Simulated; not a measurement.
# Cu_Zr in ZrO2 (P2_1/c), charge +1, part 2 of 2

Wanted: the geometry of Cu_Zr at charge +1 in ZrO2 (P2_1/c), and the states that it brings. We take a cell of 96 host atoms with 1 Zr taken out and 1 Cu put in.

Plane-wave PAW DFT, r2SCAN and PBEsol; relaxation and single points of a defect supercell at fixed charge in a uniform background.

So far: Starting point; Relaxing the atoms, r2SCAN.

## Step 2: Relaxing the atoms, r2SCAN (continued)

Level of this step: plane-wave PAW DFT, r2SCAN; relaxation of all atoms of a defect supercell at fixed charge in a uniform background; PAW set soft_1.

Step by step:

```
step  energy less that of the first step (eV)  largest force component (eV/Å)
   1                                   0.0000                          1.7947
   2                                  -1.3211                          0.9910
   3                                  -2.0897                          0.7512
   4                                  -2.0803                          1.0173
   5                                  -2.2869                          0.2711
   6                                  -2.3278                          0.3474
   7                                  -2.3514                          0.4533
   8                                  -2.4061                          0.2251
   9                                  -2.4304                          0.2941
  10                                  -2.4543                          0.0769
  11                                  -2.4567                          0.0531
  12                                  -2.4575                          0.0226
  13                                  -2.4578                          0.0067
```

Relaxation step 4 was tried and not accepted.

The atoms that moved most (Å, from the sites as typed, ahead of the random displacement, the mean shift of all atoms taken out):

```
atom      dx      dy      dz  length
 O68   0.019   0.327  -0.137   0.355
 O93   0.197   0.205   0.210   0.353
Cu88  -0.087  -0.109  -0.271   0.305
 O91  -0.121  -0.102   0.139   0.211
 O90   0.142  -0.043   0.011   0.149
 O78  -0.046  -0.081   0.103   0.139
 O69  -0.026   0.098   0.007   0.101
 O89  -0.037   0.034   0.060   0.079
```

The largest force component ends at 0.0067 eV/Å, within the tolerance of 0.02 eV/Å. The energy fell by 2.46 eV, counted from the randomly displaced start.

Neighbours of Cu88 at the end:

```
atom  distance (Å)
 O77         1.866
 O24         1.870
 O91         1.998
 O68         2.020
 O90         2.101
 O58         2.139
 O93         2.898
 Zr1         3.132
```

## Step 3: Single point on the relaxed structure

The relaxed structure is kept and the sampling changed to a 2×2×2 shifted mesh. This run also reports how far each state near the gap is spread, and the spin density at the nuclei.

The sampling is now a 2×2×2 shifted mesh.

Contents of qp1_M2.point/input.yaml:

```yaml
crystal:
  checkpoint: "../qp1_M2.relax.run"
  host: checkpoint
total_charge: 1
basis:
  ecutwfc: 500
  xc_grid: 2
hamiltonian:
  xc: r2scan
  pseudopotentials: { kind: paw, paw: { folder: soft_1 } }
kpoints:
  mp_grid: { grid: [2, 2, 2], shift: [0.5, 0.5, 0.5] }
magnetization:
  spin_polarized: true
  initial_magnetization: 2
  spin_locking: { lock_magnetization: hard }
scf:
  occupations: { method: fermi_dirac, width: 0.01 }
  max_iter: 60
output:
  forces: true
  eigenvalues: true
  charged_corrections:
    epsilon: [[5.41, 0.0, 0.17], [0.0, 5.46, 0.0], [0.17, 0.0, 5.06]]
    static_epsilon: [[24.57, 0.0, 1.56], [0.0, 22.75, 0.0], [1.56, 0.0, 17.9]]
    defect_position: [0.638072, 0.521056, 0.60488]
  eigenstates: { localisation: true }
  populations: true
  efg: {}
checkpoint:
  read: "../qp1_M2.relax.run"
  write: "../qp1_M2.point.run"
  compress: false
  write_wavefunctions: false
  write_every: 100000
```

On the command line:

```console
$ dft run input.yaml --threads 5 --pin off --max-ram 37683MiB --backend cuda --events-out ev --progress --plain --runs-dir out
```

Numbers of over 12 decimals in the logs are rounded to 6 here.

The program printed:

```text
[...]
crystal.checkpoint: the structure is that of <dir>, a `relax` run, at its step 13: its result, under r2scan at a charge of 1 e; 96 atoms read, 1 with a starting moment; crystal.structure_sha256 for this input is
Zr: output.efg is read without spin–orbit coupling, which moves field gradients at and beside such atoms by some per cent and up to a factor of two; PAW files take it under magnetization.noncollinear and magnetization.spin_orbit
[...]
concurrent solve slots: 4 of 5 are kept, ahead of what memory takes: no pass of the eigensolver takes more rounds on 4
[...]
GPU FFT provider: cuFFT
GPU libraries: cuBLAS 13.8.2, cuFFT 12.4.0, cuSOLVER 12.3.4
Crystal: 96 atoms, lattice volume = 1132.759 Å³
Basis set: ecut = 500 eV, 28759 PW (Γ), exchange–correlation on 160×160×160 points (8 copies of the dense FFT grid, shifted against one another)
Bands: 484, of which v1, the nominal top of the filled ones, is band 387 counted from 1 (386 counted from 0)
Symmetry: 1 space group operations
[...]
k-points: 4 of 8 (time reversal used)
[...]
Stability of the state it starts from, as read at its close in the collinear treatment: not read, because the mixer in use, unlike msr1, does not test its closes by its own steps (another_mixer); its run was given moments
Starting moments: Σ|m| = 2 μB on 1 of 96 sites; this step starts from the density that it was given
[...]
GPU buffer pool allocated for 512000 grid points (all kernels)
[...]
SCF iter   9: F=-173258.174787 eV  HF=-173258.174787 eV  |F-HF|=4.26e-8  |Δ(HF+E_count)|=   1.01e-7  Δρ=1.19e-6 (↑8.43e-7 ↓1.19e-6)  dr2=2.34e-8  dr2_τ=5.07e-10  dr2_m=2.23e-9  M=2.000 μB ∫|m|=2.366 μB  ethr=7.09e-12  ⟨swp⟩=5.0  Hψ=12146  notcnv=0
SCF 1 converged in 9 iterations: F = -173258.174787 eV  dr2 = 2.34e-8
[...]
this state was not tested for a lower state beside it, because the mixer in use, unlike msr1, does not test its closes by its own steps (another_mixer; see scf.mixing.algorithm and scf.lower_state_search)
SCF converged after 9 iterations
Magnetization: 2.0000 μB (388.0000 up, 386.0000 down)
Absolute magnetization: 2.3695 μB (∫|ρ↑−ρ↓|, with the PAW one-centre terms)
[...]
Per-site moments (μB) at R_I (Å): [(-0.000579177, 0.846576), (2.88258638841695e-5, 0.845885), (5.462540970190821e-5, 0.843485), [... 93 left out ...]
Free energy (F): -173258.174787 eV
[...]
Internal energy: -173258.174787 eV  (E = F + TS)
E sigma→0 (E₀):  -173258.174787 eV
Fermi energy:    10.029368 (↑ 10.035729, ↓ 10.029274) eV
[...]
--- Forces (eV/Å), atoms counted from 1 ---
  atom   1  Zr     0.00852333    -0.00466024     0.00136137
  atom   2  Zr    -0.00496194    -0.00797210     0.00102662
  [... 21 atoms left out ...]
  atom  24  O     -0.00772618    -0.00638363     0.00057054
  [... 33 atoms left out ...]
  atom  58  O     -0.00104213     0.01067438    -0.00504729
  [... 3 atoms left out ...]
  atom  62  Zr    -0.00207049    -0.00007000    -0.00011189
  [... 5 atoms left out ...]
  atom  68  O     -0.00538052    -0.00647350     0.00067200
  [... 8 atoms left out ...]
  atom  77  O     -0.00620082     0.00985563    -0.00905554
  [... 10 atoms left out ...]
  atom  88  Cu     0.00078061    -0.00849072     0.01288726
  [... 1 atom left out ...]
  atom  90  O      0.00754178     0.00309089    -0.00383207
  atom  91  O      0.00710572     0.00135463     0.00068613
  [... 1 atom left out ...]
  atom  93  O     -0.00017164     0.00626844    -0.00497984
  [... 3 atoms left out ...]
  max |Σ_I F_I| component: 2.86e-3 eV/Å
--- PAW observables at the nuclei: V_zz in 10²¹ V/m², potentials from the cell's mean, atoms counted from 1 ---
  atom   1  Zr V_zz =    +5.207256   η = 0.3094   by run symmetry: allowed
            electrostatic potential = -5924.417454 V   contact ρ = 508398.840370 e/Å³   contact ρ_s (e/Å³): all electrons -0.015810, valence -0.016948
  [... 44 lines on atoms farther from the defect left out ...]
  atom  24  O  V_zz =   +13.692263   η = 0.1810   by run symmetry: allowed
[...]
atom  58  O  V_zz =    +5.154704   η = 0.1690   by run symmetry: allowed
[...]
atom  62  Zr V_zz =    +7.087139   η = 0.1224   by run symmetry: allowed
[...]
atom  68  O  V_zz =    +9.249864   η = 0.4784   by run symmetry: allowed
[...]
atom  77  O  V_zz =   +14.336597   η = 0.2562   by run symmetry: allowed
[...]
atom  88  Cu V_zz =    -7.820062   η = 0.1232   by run symmetry: allowed
[...]
atom  90  O  V_zz =    +9.154926   η = 0.6343   by run symmetry: allowed
[...]
atom  91  O  V_zz =    +9.245860   η = 0.1896   by run symmetry: allowed
[...]
atom  93  O  V_zz =   +14.065039   η = 0.0748   by run symmetry: allowed
[...]
F Makov-Payne    = n/a  (the rows are of the electrons' constant alone; dft place-levels tells what screens the charge)
[...]
--- Band table (eV; the first three rows and the last of 8) ---
[...]
[... further k-points left out ...]
--- Löwdin populations: 96 sites ---
  site symbol       q [e]    m [muB]
     0     Zr     10.4464    -0.0014
     1     Zr     10.4363    -0.0000
  [... 21 atoms left out ...]
    23      O      6.6978     0.0460
  [... 33 atoms left out ...]
    57      O      6.7445     0.1615
  [... 3 atoms left out ...]
    61     Zr     10.4331    -0.0040
  [... 5 atoms left out ...]
    67      O      6.7457     0.1362
  [... 8 atoms left out ...]
    76      O      6.6572     0.0075
  [... 10 atoms left out ...]
    87     Cu     17.4876     0.3957
  [... 1 atom left out ...]
    89      O      6.7127     0.3550
    90      O      6.7501     0.0539
  [... 1 atom left out ...]
    92      O      6.5045     0.6241
  [... 3 atoms left out ...]
  spilling = 0.004181 (of n_electrons = 774.000000)
```

It took 36 s on 1 × NVIDIA H100 80GB HBM3 with 5 threads of AMD EPYC 7R13 (Zen 3), shared host; peak memory 4.1 GiB; 2.4 min of CPU time.

Under r2SCAN at a 2×2×2 shifted mesh the largest force component on this structure is 0.02 eV/Å.

States next to the filling edge at the first k-point, on the run's own zero (eigenstates.tsv). The participation number counts the atoms that a state is spread over, of 96; bands count from 0.

```
spin  band  energy (eV)  occupation  participation  largest share on  share
down   380        9.453        1.00           44.9               O18   0.05
down   381        9.513        1.00           51.1               O66   0.04
down   382        9.564        1.00           27.9               O90   0.14
down   383        9.592        1.00           33.5               O90   0.09
down   384        9.770        1.00           32.1               O90   0.07
down   385        9.796        1.00           20.3               O90   0.17
down   386       10.251        0.00            3.5               O93   0.51
down   387       10.632        0.00            4.8              Cu88   0.38
down   388       10.728        0.00            4.8              Cu88   0.38
down   389       14.174        0.00           59.6              Zr37   0.03
down   390       14.275        0.00           62.7              Zr15   0.03
  up   382        9.450        1.00           37.6               O90   0.09
  up   383        9.501        1.00           56.6               O90   0.04
  up   384        9.557        1.00           42.1               O18   0.06
  up   385        9.604        1.00           17.3              Cu88   0.14
  up   386        9.724        1.00           23.1               O24   0.08
  up   387        9.765        1.00           22.7               O18   0.08
  up   388       10.301        0.00            6.0              Cu88   0.30
  up   389       14.169        0.00           60.0              Zr37   0.03
  up   390       14.269        0.00           62.9              Zr15   0.03
  up   391       14.370        0.00           61.0              Zr37   0.03
  up   392       14.475        0.00           46.1              Zr14   0.05
```

Under r2SCAN at the first k-point of a 2×2×2 shifted mesh, the highest filled state is spin down, spread over 20 of 96 atoms, and the lowest empty one, 0.46 eV above it, is spin down, spread over 3 of 96 atoms.

Valence electrons by atom (Löwdin), nearest atoms first, with the excess over far atoms of the same element, which can also hold differences between inequivalent host sites (the log counts sites from 0):

```
atom  distance from the centre (Å)  electrons  excess
Cu88                          0.30     17.488       -
 O68                          1.86      6.746   0.024
 O90                          1.95      6.713  -0.009
 O91                          1.97      6.750   0.028
 O24                          2.02      6.698  -0.024
 O77                          2.09      6.657  -0.065
 O58                          2.31      6.745   0.022
 O93                          2.61      6.505  -0.218
```

The largest moments in the atoms' spheres: O93 0.56, Cu88 0.47, O90 0.31, O58 0.14, O95 0.14, O68 0.12 μB.

Isotropic hyperfine couplings from the contact spin densities (Fermi contact term with core polarisation, no dipolar part), the largest:

```
atom  isotope  distance from the centre (Å)  contact spin density (e/Å³)  A (MHz)
Cu88     63Cu                          0.30                       -0.788    -69.2
 O90      17O                          1.95                        0.868    -39.0
 O93      17O                          2.61                        0.657    -29.5
 O58      17O                          2.31                        0.548    -24.6
 O68      17O                          1.86                        0.289    -13.0
 O95      17O                          4.99                        0.195     -8.8
 O24      17O                          2.02                        0.179     -8.0
 O91      17O                          1.97                        0.163     -7.3
Zr61     91Zr                          3.60                       -0.195      6.0
Zr86     91Zr                          3.48                       -0.146      4.5
```

## Step 4: Single point, PBEsol

PBEsol on the same structure is run to see how far the result rests on the functional, though not on the errors that semilocal functionals share; the sampling changes too, to one point at (¼, ¼, ¼), so differences hold both changes. This run also reports how far each state near the gap is spread, and the spin density at the nuclei.

The sampling is now one point at (¼, ¼, ¼).

qp1_M2.pbesol/input.yaml, as its differences from qp1_M2.point/input.yaml of step 3:

```diff
@@ -5,9 +5,9 @@
 basis:
-  ecutwfc: 500
+  ecutwfc: 420
   xc_grid: 2
 hamiltonian:
-  xc: r2scan
-  pseudopotentials: { kind: paw, paw: { folder: soft_1 } }
+  xc: pbesol
+  pseudopotentials: { kind: paw, paw: { folder: soft_1 }, xc_functional: pbe }
 kpoints:
-  mp_grid: { grid: [2, 2, 2], shift: [0.5, 0.5, 0.5] }
+  mp_grid: { grid: [1, 1, 1], shift: [0.25, 0.25, 0.25] }
 magnetization:
@@ -30,4 +30,3 @@
 checkpoint:
-  read: "../qp1_M2.relax.run"
-  write: "../qp1_M2.point.run"
+  write: "../qp1_M2.pbesol.run"
   compress: false
```

The program printed:

```text
[...]
GPU FFT provider: cuFFT
GPU libraries: cuBLAS 13.8.2, cuFFT 12.4.0, cuSOLVER 12.3.4
Crystal: 96 atoms, lattice volume = 1132.759 Å³
Basis set: ecut = 420 eV, 22157 PW (Γ), exchange–correlation on 144×144×144 points (8 copies of the dense FFT grid, shifted against one another)
Bands: 484, of which v1, the nominal top of the filled ones, is band 387 counted from 1 (386 counted from 0)
Symmetry: 1 space group operations
[...]
k-points: 1
[...]
Starting moments: Σ|m| = 2 μB on 3 of 96 sites
[...]
GPU buffer pool allocated for 373248 grid points (all kernels)
GPU transforms: local potential and band sums: pruned to the plane-wave sphere, on 72×72×72
[...]
atom  93  O  V_zz =    +9.102185   η = 0.1054   by run symmetry: allowed
[...]
--- Band table (eV) ---
[...]
--- Löwdin populations: 96 sites ---
  site symbol       q [e]    m [muB]
     0     Zr     10.5732    -0.0020
     1     Zr     10.5627    -0.0003
  [... 21 atoms left out ...]
    23      O      6.6421     0.0584
  [... 33 atoms left out ...]
    57      O      6.6792     0.1652
  [... 3 atoms left out ...]
    61     Zr     10.5608    -0.0036
  [... 5 atoms left out ...]
    67      O      6.6801     0.1427
  [... 8 atoms left out ...]
    76      O      6.6063     0.0302
  [... 10 atoms left out ...]
    87     Cu     17.5775     0.3170
  [... 1 atom left out ...]
    89      O      6.6475     0.3604
    90      O      6.6864     0.0607
  [... 1 atom left out ...]
    92      O      6.5152     0.4760
  [... 3 atoms left out ...]
  spilling = 0.004192 (of n_electrons = 774.000000)
[key lines of the parts left out:]
SCF converged after 21 iterations
Magnetization: 2.0000 μB (388.0000 up, 386.0000 down)
Free energy (F): -170643.864669 eV
Fermi energy:    10.086717 (↑ 10.215771, ↓ 10.085987) eV
```

It took 15 s on 1 × NVIDIA H100 80GB HBM3 with 5 threads; peak memory 1.7 GiB.

Under PBEsol at one point at (¼, ¼, ¼) the largest force component on this structure is 0.51 eV/Å, so it isn't at rest in these settings.

Under PBEsol at one point at (¼, ¼, ¼), the highest filled state is spin down, spread over 15 of 96 atoms, and the lowest empty one, 0.19 eV above it, is spin down, spread over 5 of 96 atoms.

The largest moments in the atoms' spheres: O93 0.42, Cu88 0.38, O90 0.31, O58 0.14, O95 0.14, O68 0.12 μB.

Contact couplings A = (2/3) μ0 ge μB gN μN ρs / (2S h), for each element's most abundant magnetic isotope:

```
atom  isotope  distance from the centre (Å)  contact spin density (e/Å³)  A (MHz)
Cu88     63Cu                          0.30                       -0.747    -65.6
 O90      17O                          1.95                        0.626    -28.1
 O58      17O                          2.31                        0.436    -19.6
 O93      17O                          2.61                        0.186     -8.4
 O68      17O                          1.86                        0.180     -8.1
```

From the caveats of place-levels on the r2SCAN run of this state at a 2×2×2 shifted mesh, each cut to its opening words:

- charge +1 (2 μB): it parts from the run at its places by a charge that spreads by about 1.9 Å along one vector (1.8 Å or more is wide), by its potential at epsilon [[5.41, 0, [...]
- charge +1 (2 μB): its displacements don't fall off away from the defect: farther atoms stand 0.019 Å off the host's places
- charge +1 (2 μB): flagged: stability check not made

## Step 5: Results

```
charge                                                                     : +1
total moment                                                               : 2.00 μB, locked in the input
energy gained in the first finished relaxation of this state as set up     : 2.46 eV, from the randomly displaced start
largest displacement from the ideal sites (r2SCAN)                         : 0.35 Å
neighbours of Cu88 (r2SCAN)                                                : O 1.87, O 1.87, O 2.00, O 2.02, O 2.10, O 2.14 Å
move of Cu88 off its site                                                  : 0.30 Å
highest filled state at the first k-point (r2SCAN, 2×2×2 shifted mesh)     : spin down, spread over 20 of 96 atoms
lowest empty state at the first k-point (r2SCAN, 2×2×2 shifted mesh)       : 0.46 eV above it, spin down, spread over 3 of 96 atoms
largest moment in an atom's sphere (r2SCAN, 2×2×2 shifted mesh)            : 0.56 μB on O93
highest filled state at the first k-point (PBEsol, one point at (¼, ¼, ¼)) : spin down, spread over 15 of 96 atoms
lowest empty state at the first k-point (PBEsol, one point at (¼, ¼, ¼))   : 0.19 eV above it, spin down, spread over 5 of 96 atoms
largest moment in an atom's sphere (PBEsol, one point at (¼, ¼, ¼))        : 0.42 μB on O93; 1 other comes within a tenth of that
```

In words: At charge +1 the cell relaxes by 2.46 eV from its start (a figure that depends in part on that start) in its first finished relaxation; after the last one (r2SCAN) atoms stand up to 0.35 Å from the ideal sites; at the first k-point (r2SCAN, 2×2×2 shifted mesh) the highest filled state is spread over 20 of 96 atoms and the lowest empty one lies 0.46 eV above it. place-levels (r2SCAN) holds charge +1 at 2 μB (lowest), 4 μB (0.08 eV over the lowest) and 0 μB (0.14 eV over the lowest), and puts (+1/0) at 0.00 eV above the valence top, with a gap of 4.16 eV. The energy fell by 2.458 eV from the randomly displaced start; against the sites as typed, O68 ends farthest off, by 0.35 Å, once the mean shift is taken out. Against a neutral run at the same places, place-levels reads the difference in charge as wide (1.86 Å where it is widest against the cell, wide from 1.76 Å); the carrier so read can be that of either run. Keep in mind (r2SCAN results): r2SCAN makes the gap too small and tends to spread out bound carriers.

[Logs are printed without paths, hosts, clocks, repeated set-up lines and the standing remarks that a program may print on its own settings, such as how far it seeks lower states.]

[Hosts, paths, dates, database ids (printed as entryN), source tags and the programs' standing remarks are cut or masked in the printed files.]

[A defect's name tells the site on which it was built; relaxed atoms can leave that site.]

[For some hosts the program warned that the k-mesh of the response run may be too coarse for force constants and the static dielectric constant; such warnings are not shown here.]
